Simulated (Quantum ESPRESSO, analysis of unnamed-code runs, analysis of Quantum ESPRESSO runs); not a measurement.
# Local vibrational mode of the N-H pair in ZnO (PBE) (Quantum ESPRESSO), part 3 of 3

Aim: the local vibrational mode of the N-H pair in ZnO, to be set beside the measurement. Set-up: PBE, GBRV 1.5 PBE, 72-site cell, PBE lattice, k: the zone centre alone, anharmonic cut along the mode. The model is a cell of 72 host atoms with N put on another atom's site and H put in between. The frequencies come from force constants among the defect atom and its neighbours, with the masses of the isotopes named.

Quantum ESPRESSO 7.5; PBE, GBRV 1.5 PBE, 72-site cell, PBE lattice, k: the zone centre alone, anharmonic cut along the mode.

So far. Step 2 (Relaxation, charge 0): Neighbours of the added atoms: H73: N36 1.04, Zn46 2.08, Zn38 2.10 Å.

**5. Point 1 along the mode**

A light atom samples the curved part of its well, so the energy is mapped along the mode and the one-dimensional Schrödinger equation solved on it.

This step: Quantum ESPRESSO plane-wave DFT, PBE, GBRV 1.5 PBE potentials; single point of a defect supercell.

pw.in

```
&CONTROL
  calculation = 'scf'
  prefix = 'pwscf'
  outdir = './tmp'
  pseudo_dir = './pseudo'
  tprnfor = .true.
  disk_io = 'low'
/
&SYSTEM
  ibrav = 0
  nat = 73
  ntyp = 4
  ecutwfc = 45
  ecutrho = 360
  nbnd = 472
  occupations = 'smearing'
  smearing = 'fd'
  degauss = 0.00073499
  nosym = .true.
/
&ELECTRONS
  conv_thr = 7d-08
  electron_maxstep = 100
  mixing_beta = 0.5
/
ATOMIC_SPECIES
Zn    65.3800 zn_pbe_v1.uspp.F.UPF
O     15.9990 o_pbe_v1.2.uspp.F.UPF
N     14.0070 n_pbe_v1.2.uspp.F.UPF
H      1.0080 h_pbe_v1.4.uspp.F.UPF
CELL_PARAMETERS angstrom
   9.8424224608    0.0000000000    0.0000000000
  -4.9212112304    8.5237879669    0.0000000000
   0.0000000000    0.0000000000   10.5930620368
ATOMIC_POSITIONS crystal
Zn     0.1088081668    0.2198757752    0.2500346852
Zn     0.2208332550    0.1102640202    0.0005839968
[... 11 atom lines left out ...]
Zn     0.2365614408    0.4518036470    0.4957005516
[... 18 atom lines left out ...]
Zn     0.4329479459    0.5495148906    0.2427216814
[... 1 atom line left out ...]
O      0.5529488273    0.4424361209    0.1870235150
N      0.4680529851    0.5672729099    0.4332948371
[... 1 atom line left out ...]
Zn     0.5492970905    0.4310930435    0.5086067845
O      0.5564513381    0.4415434554    0.6957845081
[... 3 atom lines left out ...]
O      0.5528933087    0.7767036029    0.1870555116
[... 2 atom lines left out ...]
Zn     0.5489882264    0.7850038049    0.5091238150
[... 13 atom lines left out ...]
O      0.7756166593    0.5518028945    0.4414357855
[... 7 atom lines left out ...]
O      0.7752741814    0.8901617063    0.4415119459
[... 1 atom line left out ...]
Zn     0.8842265278    0.7754016735    0.5007829148
[... 2 atom lines left out ...]
H      0.5488663703    0.6089113260    0.4119215679
K_POINTS gamma
```

Command:

```bash
OMP_NUM_THREADS=1 pw.x -in pw.in > pw.out
```

Log:

```text
[banner, memory and clock lines left out]
          URL

     gamma-point specific algorithms are used

     G-vector sticks info

     bravais-lattice index     =            0
     lattice parameter (alat)  =      18.5995  a.u.
     unit-cell volume          =    5997.2583 (a.u.)^3
     number of atoms/cell      =           73
     number of atomic types    =            4
     number of electrons       =       936.00
     number of Kohn-Sham states=          472
     kinetic-energy cutoff     =      45.0000  Ry
     charge density cutoff     =     360.0000  Ry
     scf convergence threshold =      7.0E-08
     mixing beta               =       0.5000
     number of iterations used =            8  plain     mixing
     Exchange-correlation=  SLA  PW   PBX  PBC
                           (   1   4   3   4   0   0   0)

     celldm(1)=  18.599483  celldm(2)=   0.000000  celldm(3)=   0.000000
     celldm(4)=   0.000000  celldm(5)=   0.000000  celldm(6)=   0.000000

     crystal axes: (cart. coord. in units of alat)
               a(1) = (   1.000000   0.000000   0.000000 )
               a(2) = (  -0.500000   0.866025   0.000000 )
               a(3) = (   0.000000   0.000000   1.076266 )

     reciprocal axes: (cart. coord. in units 2 pi/alat)
               b(1) = (  1.000000  0.577350 -0.000000 )
               b(2) = (  0.000000  1.154701  0.000000 )
               b(3) = (  0.000000 -0.000000  0.929139 )

     PseudoPot. # 1 for Zn read from file:
     zn_pbe_v1.uspp.F.UPF
     Pseudo is Ultrasoft, Zval = 20.0
     Generated by new atomic code, or converted to UPF format
     Using radial grid of  943 points,  6 beta functions with:
                l(1) =   0
                l(2) =   0
                l(3) =   1
                l(4) =   1
                l(5) =   2
                l(6) =   2
     Q(r) pseudized with  8 coefficients,  rinner =    1.100   1.100   1.100
                                                       1.100   1.100

     PseudoPot. # 2 for O  read from file:
     o_pbe_v1.2.uspp.F.UPF
     Pseudo is Ultrasoft + core correction, Zval =  6.0
     Generated by new atomic code, or converted to UPF format
     Using radial grid of  737 points,  5 beta functions with:
                l(1) =   0
                l(2) =   0
                l(3) =   1
                l(4) =   1
                l(5) =   2
     Q(r) pseudized with  8 coefficients,  rinner =    0.900   0.900   0.900
                                                       0.900   0.900

     PseudoPot. # 3 for N  read from file:
     n_pbe_v1.2.uspp.F.UPF
     Pseudo is Ultrasoft + core correction, Zval =  5.0
     Generated by new atomic code, or converted to UPF format
     Using radial grid of  729 points,  4 beta functions with:
                l(1) =   0
                l(2) =   0
                l(3) =   1
                l(4) =   1
     Q(r) pseudized with  8 coefficients,  rinner =    0.900   0.900   0.900

     PseudoPot. # 4 for H  read from file:
     h_pbe_v1.4.uspp.F.UPF
     Pseudo is Ultrasoft, Zval =  1.0
     Generated by new atomic code, or converted to UPF format
     Using radial grid of  615 points,  2 beta functions with:
                l(1) =   0
                l(2) =   0
     Q(r) pseudized with  8 coefficients,  rinner =    0.700

     atomic species   valence    mass     pseudopotential
     Zn               20.00    65.38000     Zn( 1.00)
     O                 6.00    15.99900     O ( 1.00)
     N                 5.00    14.00700     N ( 1.00)
     H                 1.00     1.00800     H ( 1.00)

     No symmetry found

   Cartesian axes

     site n.     atom                  positions (alat units)
         1        Zn     tau(   1) = (  -0.0011297   0.1904180   0.2691038  )
         2        Zn     tau(   2) = (   0.1657012   0.0954914   0.0006285  )
         3        O      tau(   3) = (   0.1656441   0.0949520   0.2042345  )
         4        O      tau(   4) = (   0.0028729   0.1966760   0.4727439  )
         5        Zn     tau(   5) = (   0.0014611   0.1944495   0.8046642  )
         6        Zn     tau(   6) = (   0.1660015   0.0937879   0.5381076  )
         7        O      tau(   7) = (   0.1671616   0.0952034   0.7417472  )
         8        O      tau(   8) = (  -0.0000155   0.1915137   1.0084434  )
         9        Zn     tau(   9) = (  -0.1689409   0.4809556   0.2690530  )
        10        Zn     tau(  10) = (  -0.0016208   0.3838479  -0.0040797  )
        11        O      tau(  11) = (  -0.0064944   0.3810294   0.1987953  )
        12        O      tau(  12) = (  -0.1617374   0.4815314   0.4726752  )
        13        Zn     tau(  13) = (  -0.1641763   0.4813017   0.8047185  )
        14        Zn     tau(  14) = (   0.0106596   0.3912734   0.5335055  )
        15        O      tau(  15) = (   0.0038650   0.3870956   0.7376932  )
        16        O      tau(  16) = (  -0.1673767   0.4814263   1.0084514  )
        17        Zn     tau(  17) = (  -0.3356532   0.7684444   0.2694381  )
        18        Zn     tau(  18) = (  -0.1677280   0.6729417   0.0007421  )
        19        O      tau(  19) = (  -0.1682290   0.6731930   0.2043289  )
        20        O      tau(  20) = (  -0.3369269   0.7678557   0.4730573  )
[...]
ethr =  1.00E-02,  avg # of iterations =  2.0

     total energy              =  -17762.99519479 Ry
     estimated scf accuracy    <      17.25964835 Ry

     iteration #  2     ecut=    45.00 Ry     beta= 0.50
     Davidson diagonalization with overlap
     ethr =  1.84E-03,  avg # of iterations =  3.0

     total energy              =  -17768.10080312 Ry
     estimated scf accuracy    <       7.38743297 Ry

     iteration #  3     ecut=    45.00 Ry     beta= 0.50
     Davidson diagonalization with overlap
     ethr =  7.89E-04,  avg # of iterations =  2.0

     total energy              =  -17769.36277164 Ry
     estimated scf accuracy    <       0.26964174 Ry

     iteration #  4     ecut=    45.00 Ry     beta= 0.50
     Davidson diagonalization with overlap
     ethr =  2.88E-05,  avg # of iterations =  6.0

     total energy              =  -17769.41445176 Ry
     estimated scf accuracy    <       0.08474056 Ry

     iteration #  5     ecut=    45.00 Ry     beta= 0.50
     Davidson diagonalization with overlap
     ethr =  9.05E-06,  avg # of iterations =  6.0

     total energy              =  -17769.41803834 Ry
     estimated scf accuracy    <       0.01033690 Ry

     iteration #  6     ecut=    45.00 Ry     beta= 0.50
     Davidson diagonalization with overlap
     ethr =  1.10E-06,  avg # of iterations =  3.0

     total energy              =  -17769.41956731 Ry
     estimated scf accuracy    <       0.00080827 Ry

     iteration #  7     ecut=    45.00 Ry     beta= 0.50
     Davidson diagonalization with overlap
     ethr =  8.64E-08,  avg # of iterations =  4.0

     total energy              =  -17769.41977664 Ry
     estimated scf accuracy    <       0.00010045 Ry

     iteration #  8     ecut=    45.00 Ry     beta= 0.50
     Davidson diagonalization with overlap
     ethr =  1.07E-08,  avg # of iterations =  3.0

     total energy              =  -17769.41979537 Ry
     estimated scf accuracy    <       0.00002951 Ry

     iteration #  9     ecut=    45.00 Ry     beta= 0.50
     Davidson diagonalization with overlap
     ethr =  3.15E-09,  avg # of iterations =  3.0

     total energy              =  -17769.41979970 Ry
     estimated scf accuracy    <       0.00000495 Ry

     iteration # 10     ecut=    45.00 Ry     beta= 0.50
     Davidson diagonalization with overlap
     ethr =  5.29E-10,  avg # of iterations =  3.0

     total energy              =  -17769.41980092 Ry
     estimated scf accuracy    <       0.00000053 Ry

     iteration # 11     ecut=    45.00 Ry     beta= 0.50
     Davidson diagonalization with overlap
     ethr =  5.63E-11,  avg # of iterations =  4.0

     total energy              =  -17769.41980100 Ry
     estimated scf accuracy    <       0.00000012 Ry

     iteration # 12     ecut=    45.00 Ry     beta= 0.50
     Davidson diagonalization with overlap
     ethr =  1.26E-11,  avg # of iterations =  4.0

     End of self-consistent calculation

          k = 0.0000 0.0000 0.0000 ( 15280 PWs)   bands (ev):

  -115.3628-115.2344-115.2163-115.2005-115.1477-115.1474-115.1449-115.1444
  -115.1442-115.1419-115.1413-115.1389-115.1355-115.1334-115.1323-115.1308
  -115.1301-115.1293-115.1279-115.1264-115.1263-115.1233-115.1212-115.1197
  -115.1195-115.1193-115.1184-115.1182-115.1176-115.1153-115.1150-115.1148
  -115.1134-115.1113-115.0929-115.0928 -69.5595 -69.5563 -69.5536 -69.4436
   -69.4397 -69.4256 -69.4199 -69.4083 -69.3988 -69.3866 -69.3854 -69.3821
   -69.3515 -69.3466 -69.3465 -69.3461 -69.3445 -69.3440 -69.3438 -69.3435
   -69.3432 -69.3419 -69.3395 -69.3389 -69.3388 -69.3387 -69.3385 -69.3383
   -69.3370 -69.3366 -69.3362 -69.3361 -69.3357 -69.3356 -69.3353 -69.3329
   -69.3322 -69.3317 -69.3315 -69.3307 -69.3305 -69.3299 -69.3295 -69.3291
   -69.3284 -69.3278 -69.3277 -69.3269 -69.3264 -69.3263 -69.3249 -69.3248
   -69.3248 -69.3246 -69.3246 -69.3241 -69.3234 -69.3232 -69.3226 -69.3218
   -69.3211 -69.3206 -69.3206 -69.3200 -69.3198 -69.3197 -69.3194 -69.3194
   -69.3187 -69.3181 -69.3178 -69.3175 -69.3172 -69.3169 -69.3165 -69.3163
   -69.3156 -69.3153 -69.3144 -69.3138 -69.3132 -69.3127 -69.3126 -69.3125
[...]
7.0966   7.0998   7.1010   7.1118   7.1283   7.1353   7.1414   7.1431
     7.1457   7.1476   7.1506   7.1545   7.1653   7.2632   7.3200   7.4508
     7.4990   7.5076   7.5098   7.5209   7.5234   7.5619   7.6264   7.7156
     7.7249   7.7253   7.7386   7.7448   7.8239   7.9147   7.9229   7.9241
     8.0511   8.2503   8.2952   8.3628   9.0821  11.6764  11.7053  12.3787

     the Fermi energy is     8.7304 ev

!    total energy              =  -17769.41980102 Ry
     estimated scf accuracy    <       0.00000001 Ry
     smearing contrib. (-TS)   =      -0.00000000 Ry
     internal energy E=F+TS    =  -17769.41980102 Ry

     The total energy is F=E-TS. E is the sum of the following terms:
     one-electron contribution =  -14689.95332928 Ry
     hartree contribution      =    7721.34526826 Ry
     xc contribution           =   -1784.64035586 Ry
     ewald contribution        =   -9016.17138415 Ry

     convergence has been achieved in  12 iterations

     Forces acting on atoms (cartesian axes, Ry/au):

     atom    1 type  1   force =    -0.00022045   -0.00012083    0.00004459
     atom    2 type  1   force =    -0.00022317   -0.00015730    0.00019618
     atom    3 type  2   force =    -0.00008759    0.00019372    0.00004167
     atom    4 type  2   force =    -0.00043736   -0.00006050    0.00023860
     atom    5 type  1   force =    -0.00015410    0.00021368    0.00000320
     atom    6 type  1   force =    -0.00004692   -0.00013822    0.00011083
     atom    7 type  2   force =     0.00014377    0.00024781   -0.00002231
     atom    8 type  2   force =     0.00001070    0.00019380    0.00016778
     atom    9 type  1   force =    -0.00019176   -0.00001430   -0.00000767
     atom   10 type  1   force =     0.00024122    0.00013605   -0.00002045
[...]
atom   69 type  1   force =     0.00030039   -0.00002175   -0.00006483
     atom   70 type  1   force =    -0.00147189   -0.00080212   -0.00104568
     atom   71 type  2   force =     0.00005099    0.00000233    0.00006216
     atom   72 type  2   force =    -0.00039009   -0.00006261    0.00015394
     atom   73 type  4   force =     1.21556000    0.72979092   -0.46670561

     Total force =     2.111663     Total SCF correction =     0.000331
```

**6. Anharmonic fundamental**

Analysis of the runs above: one-dimensional Schroedinger equation on a polynomial through Quantum ESPRESSO plane-wave DFT, PBE, GBRV 1.5 PBE potentials energies along the local mode.

Table of energy by normal coordinate:

| normal coordinate (amu½ Å) | energy (eV) |
| --- | --- |
| -0.303 | 4.17 |
| -0.222 | 1.78 |
| -0.152 | 0.684 |
| -0.076 | 0.141 |
| 0.000 | 0 |
| 0.076 | 0.0962 |
| 0.152 | 0.326 |
| 0.222 | 0.604 |
| 0.303 | 0.954 |
| 0.384 | 1.31 |

**7. Results**

```json
{
  "distance from the defect atom to its nearest neighbour": "1.038 Å",
  "N-H stretch, 1H": "3142 cm⁻¹",
  "N-D stretch, 2H": "2324 cm⁻¹"
}
```

What this shows: N-H stretch, 1H: computed 3142 cm⁻¹, measured 3150.6 cm⁻¹; 9 cm⁻¹ (0 %) below the measurement. N-D stretch, 2H: computed 2324 cm⁻¹, measured 2339.7 cm⁻¹; 15 cm⁻¹ (1 %) below the measurement. The anharmonic cut moves the N-H stretch, 1H from 3304 to 3142 cm⁻¹; a straight cut leaves out the coupling to the other modes. Only the named neighbours move, so modes near the host's band are approximate. Limits: the zone centre alone is a coarse sampling for this cell.

[Logs are printed without paths, hosts, clocks, repeated set-up lines and the standing remarks that a program may print on its own settings, such as how far it seeks lower states.]

[Hosts, paths, dates, database ids (printed as entryN), source tags and the programs' standing remarks are cut or masked in the printed files.]

[For some hosts the program warned that the k-mesh of the response run may be too coarse for force constants and the static dielectric constant; such warnings are not shown here.]
